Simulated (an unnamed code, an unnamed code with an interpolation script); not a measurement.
# Settings in Wannier-interpolated G0W0: Cs2GeF6 (Fm-3m)

Wanted: errors and cost of interpolated bands of Cs2GeF6 (Fm-3m) under coarser or faulty settings.

Program: the unnamed code. Level of theory: maximally localised Wannier functions, LDA, plane waves, PAW; PAW set soft_1. Results are calculated unless marked as measured.

This is a report of a sequence of runs, with most program output left out.

The database entry behind the starting cell is an old determination (1927), so it need not match the best structure at ambient conditions.

## Step 1: Starting point

It takes space group Fm-3m (No. 225, cubic). Conventional cell: a = 8.990 Å, b = 8.990 Å, c = 8.990 Å, α = 90.00°, β = 90.00°, γ = 90.00°. Nearest to Cs lie 12 F at 3.21 Å. Ge has 6 F at 1.80 Å nearest. Nearest to F lie 1 Ge at 1.80 Å and 4 Cs at 3.21 Å. Farther neighbours and most contacts between anions are not listed.

As a file:

```cif
data_structure
_symmetry_space_group_name_H-M 'P 1'
_symmetry_Int_Tables_number 1
_cell_length_a 6.3569
_cell_length_b 6.3569
_cell_length_c 6.3569
_cell_angle_alpha 60.000
_cell_angle_beta 60.000
_cell_angle_gamma 60.000
_cell_volume 181.64
loop_
_atom_site_label
_atom_site_type_symbol
_atom_site_fract_x
_atom_site_fract_y
_atom_site_fract_z
_atom_site_occupancy
Cs1 Cs 0.25000 0.25000 0.25000 1
Cs2 Cs 0.75000 0.75000 0.75000 1
Ge3 Ge 0.00000 0.00000 0.00000 1
F4 F 0.80000 0.20000 0.20000 1
F5 F 0.20000 0.80000 0.20000 1
F6 F 0.20000 0.80000 0.80000 1
F7 F 0.80000 0.20000 0.80000 1
F8 F 0.20000 0.20000 0.80000 1
F9 F 0.80000 0.80000 0.20000 1
```

The cell and positions come from the Crystallography Open Database and are kept as given unless a step says otherwise. Spin-orbit coupling is left out unless a step names it.

## Step 2: Wannier model on 8×8×8

Localised functions give a small Hamiltonian that interpolates between mesh points at no cost.

Contents of input.yaml:

```yaml
crystal:
  lattice:
    - [0.0, 4.495, 4.495]
    - [4.495, 0.0, 4.495]
    - [4.495, 4.495, 0.0]
  atoms:
    - { symbol: Cs, position: [0.25, 0.25, 0.25] }
    - { symbol: Cs, position: [0.75, 0.75, 0.75] }
    - { symbol: Ge, position: [0.0, 0.0, 0.0] }
    - { symbol: F, position: [0.8, 0.2, 0.2] }
    - { symbol: F, position: [0.2, 0.8, 0.2] }
    - { symbol: F, position: [0.2, 0.8, 0.8] }
    - { symbol: F, position: [0.8, 0.2, 0.8] }
    - { symbol: F, position: [0.2, 0.2, 0.8] }
    - { symbol: F, position: [0.8, 0.8, 0.2] }
kpoints:
  mp_grid: { grid: [4, 4, 4] }
hamiltonian:
  xc: lda
  pseudopotentials: { kind: paw, paw: { folder: soft_1 }, xc_functional: pbe }
scf:
  occupations: { method: fixed }
  n_extra_bands: 96
output:
  wannier:
    kmesh: [8, 8, 8]
    projections:
      - { species: Cs, l: s, shell: 6 }
      - { species: Cs, l: p, shell: 5 }
      - { species: F, l: p, shell: 2 }
      - { species: Ge, l: s, shell: 4 }
    minimise: true
    write_hr: true
    seedname: w
    conv_tol: 1.0e-06
    max_iter: 20000
    stability_check: false
    disentanglement:
      window: [-4.08, 15.14]
      frozen_window: [-4.08, 9.01]
      conv_tol: 1.0e-08
```

On the command line:

```console
$ dft run input.yaml --threads 2 --pin off --max-ram 92160MiB --backend cuda --events-out ev --progress --plain --runs-dir out --devices 1 --max-vram 13GiB
```

Elapsed: 34 s, on 1 × NVIDIA H100 80GB HBM3 (shared by 6 runs) with 2 threads of AMD EPYC 7R13 (Zen 3), shared host; peak memory 2.2 GiB; 43 s of CPU time.

This step gave:

| Item | Value |
| --- | --- |
| gauge-invariant spread | 51.33 Å² |
| diagonal spread | 0.01968 Å² |
| off-diagonal spread | 3.591 Å² |
| total spread | 54.94 Å² |
| least projectability | 0.002478 |
| localisation steps | 184 |
| disentanglement steps | 181 |
| r.m.s. interpolation error | 0.001074 eV |
| r.m.s. error near the gap | 0.001357 eV |

Near the gap the model misses directly solved bands by 1.4 meV r.m.s. and by 30 meV at most in the window tested. This tests the starting bands, not the corrections carried with them.

## Step 3: Wannier model on 4×4×4

input.yaml: that of step 2 with these lines changed.

```diff
@@ -25,3 +25,3 @@
   wannier:
-    kmesh: [8, 8, 8]
+    kmesh: [4, 4, 4]
     projections:
```

Wall time 9.2 s (1 × NVIDIA H100 80GB HBM3 (shared by 6 runs) with 2 threads); peak memory 1.1 GiB.

This step gave:

```yaml
gauge_invariant_spread: 46.63 Å²
diagonal_spread: 0.05170 Å²
off_diagonal_spread: 4.222 Å²
total_spread: 50.90 Å²
least_projectability: 0.002478
localisation_steps: 52
disentanglement_steps: 53
r_m_s_interpolation_error: 0.004284 eV
r_m_s_error_near_the_gap: 0.005344 eV
```

Near the gap the model misses directly solved bands by 5.3 meV r.m.s. and by 83 meV at most in the window tested. This tests the starting bands, not the corrections carried with them.

Frozen up to 8.61 eV; above it the model need not follow the bands. Electronic bands along the path, in eV, zero at the valence-band top; v1 is the highest filled band, c1 the lowest empty one:

```
    point     v4     v3     v2     v1    c1    c2     c3     c4
        Γ  -0.47   0.00   0.00   0.00  6.31  9.66  12.44  14.01
  halfway  -0.46  -0.03  -0.03   0.00  7.02  9.57  10.51  11.71
        X  -0.43  -0.06  -0.06  -0.01  7.93  9.16  10.34  10.45
  halfway  -0.43  -0.06  -0.06  -0.01  7.94  9.29  10.35  10.44
        U  -0.45  -0.06  -0.06  -0.02  7.94  9.66  10.13  10.64
jump to K  -0.45  -0.06  -0.06  -0.02  7.94  9.66  10.13  10.64
  halfway  -0.49  -0.03  -0.02  -0.02  7.09  9.70  10.73  11.53
        Γ  -0.47   0.00   0.00   0.00  6.31  9.66  12.44  14.01
  halfway  -0.47  -0.02  -0.01  -0.01  6.86  9.65  10.85  12.02
        L  -0.44  -0.04  -0.03  -0.03  7.64  8.61  10.55  11.32
  halfway  -0.47  -0.05  -0.03  -0.03  7.80  9.57  10.31  10.83
        W  -0.52  -0.07  -0.03  -0.03  7.96  9.89   9.89  10.71
  halfway  -0.46  -0.07  -0.05  -0.01  7.94  9.39  10.30  10.49
        X  -0.43  -0.06  -0.06  -0.01  7.93  9.16  10.34  10.45
```

The same for Kohn-Sham, solved directly:

```
point     v4     v3     v2     v1    c1    c2    c3    c4
    Γ  -0.47   0.00   0.00   0.00  6.31  8.67  8.67  9.27
    X  -0.43  -0.06  -0.06  -0.01  7.93  8.89  8.95  9.30
    U  -0.45  -0.06  -0.06  -0.02  7.92  9.03  9.26  9.48
    K  -0.45  -0.06  -0.06  -0.02  7.92  9.03  9.26  9.48
    Γ  -0.47   0.00   0.00   0.00  6.31  8.67  8.67  9.27
    L  -0.44  -0.04  -0.03  -0.03  7.64  8.61  9.93  9.93
    W  -0.51  -0.07  -0.03  -0.03  7.96  9.12  9.33  9.33
    X  -0.43  -0.06  -0.06  -0.01  7.93  8.89  8.95  9.30
```

## Step 4: A faulty Wannier input

input.yaml: that of step 3 with these lines changed.

```diff
@@ -39,3 +39,3 @@
       window: [-4.08, 15.14]
-      frozen_window: [-4.08, 9.01]
+      frozen_window: [-4.08, 14.64]
       conv_tol: 1.0e-08
```

Elapsed: 9.2 s, on 1 × NVIDIA H100 80GB HBM3 (shared by 6 runs) with 2 threads; peak memory 1.1 GiB.

The run ended with an error after its SCF cycle had converged; no result of it is taken.

The fault put into this input: a frozen window with more states than functions.

## Step 5: G0W0: 4×4×4 mesh, 757 empty bands, screening to 150 eV, PAW set soft_1 files

G0W0 replaces the xc potential by the self-energy, built once from these orbitals. Only a window of levels is corrected, while the sums run over the empty bands that the input names.

This step: G0W0 on LDA, plane waves, PAW; PAW set soft_1.

input.yaml, the sections that differ from step 4:

```yaml
scf:
  occupations: { method: fixed }
gw:
  n_empty_bands: 757
  ecut_chi: 150.0
  qp_bands: [v23, c2]
  screening: { model: contour_deformation }
# crystal, kpoints, hamiltonian: as in step 4
# output: removed
```

Run time: 59 s. Hardware: 1 × NVIDIA H100 80GB HBM3 (shared by 6 runs) with 2 threads; peak memory 2.1 GiB; 90 s of CPU time.

The G0W0 gap on the mesh is 10.352 eV.

## Step 6: G0W0: 2×2×2 mesh, 757 empty bands, screening to 150 eV, PAW set soft_1 files

input.yaml: that of step 5 with these lines changed.

```diff
@@ -16,3 +16,3 @@
 kpoints:
-  mp_grid: { grid: [4, 4, 4] }
+  mp_grid: { grid: [2, 2, 2] }
 hamiltonian:
```

Run time: 20 s. Hardware: 1 × NVIDIA H100 80GB HBM3 (shared by 6 runs) with 2 threads; peak memory 1.6 GiB; 18 s of CPU time.

The G0W0 gap on the mesh is 10.374 eV.

## Step 7: G0W0: 4×4×4 mesh, 352 empty bands, screening to 90 eV, PAW set soft_1 files

input.yaml: that of step 6 with these lines changed.

```diff
@@ -16,3 +16,3 @@
 kpoints:
-  mp_grid: { grid: [2, 2, 2] }
+  mp_grid: { grid: [4, 4, 4] }
 hamiltonian:
@@ -23,4 +23,4 @@
 gw:
-  n_empty_bands: 757
-  ecut_chi: 150.0
+  n_empty_bands: 352
+  ecut_chi: 90
   qp_bands: [v23, c2]
```

It took 31 s on 1 × NVIDIA H100 80GB HBM3 (shared by 6 runs) with 2 threads; peak memory 1.4 GiB.

The G0W0 gap on the mesh is 10.355 eV.

## Step 8: G0W0: 4×4×4 mesh, 757 empty bands, screening to 150 eV, plasmon pole, PAW set soft_1 files

input.yaml: that of step 7 with these lines changed.

```diff
@@ -23,5 +23,5 @@
 gw:
-  n_empty_bands: 352
-  ecut_chi: 90
+  n_empty_bands: 757
+  ecut_chi: 150.0
   qp_bands: [v23, c2]
-  screening: { model: contour_deformation }
+  screening: { model: godby_needs }
```

Run time: 3.1 min. Hardware: 1 × NVIDIA H100 80GB HBM3 (shared by 6 runs) with 2 threads; peak memory 5.7 GiB; 5.2 min of CPU time.

The G0W0 gap on the mesh is 10.354 eV.

## Step 9: Interpolated results

Times are wall times on 1 × NVIDIA H100 80GB HBM3 (shared by 6 runs) with 2 threads of AMD EPYC 7R13 (Zen 3), shared host, good to a factor of about two.

```
GW mesh  empty bands  cutoff (eV)            frequency  gap on mesh (eV)  gap over zone (eV)  direct gap (eV)  valence width (eV)  GW time
  4×4×4          757          150  contour deformation            10.352              10.352           10.352               4.646     59 s
  2×2×2          757          150  contour deformation            10.374              10.376           10.376               4.636     20 s
  4×4×4          352           90  contour deformation            10.355              10.355           10.355               4.572     31 s
  4×4×4          757          150         plasmon pole            10.354              10.354           10.354               4.756  3.1 min
```

## Step 10: Outcome

```
4×4×4 mesh, 757 empty bands, screening to 150 eV, PAW set soft_1 files               : 10.35 eV
2×2×2 mesh, 757 empty bands, screening to 150 eV, PAW set soft_1 files               : 10.38 eV
4×4×4 mesh, 352 empty bands, screening to 90 eV, PAW set soft_1 files                : 10.36 eV
4×4×4 mesh, 757 empty bands, screening to 150 eV, plasmon pole, PAW set soft_1 files : 10.35 eV
```

**Reading.** The largest change, +0.02 eV in the gap over the zone, comes with 2×2×2 mesh, 757 empty bands, screening to 150 eV, PAW set soft_1 files. The first run is a reference, not a converged one, and where a row moves several settings no single cause can be named. Rows on another GW mesh add that mesh's corrections to the bands of the one model. Coarser Wannier mesh (4×4×4): the miss near the gap goes from 1 (the model on 8×8×8) to 5 meV and the total spread from 54.9 to 50.9 Å². With 2×2×2 mesh, 757 empty bands, screening to 150 eV, PAW set soft_1 files the gap over the zone moves by +0.02 eV and that on the mesh by +0.02 eV. With 4×4×4 mesh, 352 empty bands, screening to 90 eV, PAW set soft_1 files the gap over the zone moves by +0.003 eV and that on the mesh by +0.003 eV. With 4×4×4 mesh, 757 empty bands, screening to 150 eV, plasmon pole, PAW set soft_1 files the gap over the zone moves by +0.002 eV and that on the mesh by +0.001 eV. Gaps over the zone and on the mesh differ where an edge lies off the mesh, or where a GW run starts from another density: the starting gap over the zone is 6.313 eV, on the GW meshes it is 6.313 eV and 6.311 eV. The many-body steps are scalar-relativistic: spin-orbit coupling is not in them.

[Paths, hosts, dates, memory and timing lines, banners, echoed tables and standing remarks are left out of the program output.]

[Logs are printed without paths, hosts, clocks, repeated set-up lines and the standing remarks that a program may print on its own settings, such as how far it seeks lower states.]

[Runs of the session that timed out or met a known fault of the program may be left out.]

[Hosts, paths, dates, database ids (printed as entryN), source tags and the programs' standing remarks are cut or masked in the printed files.]
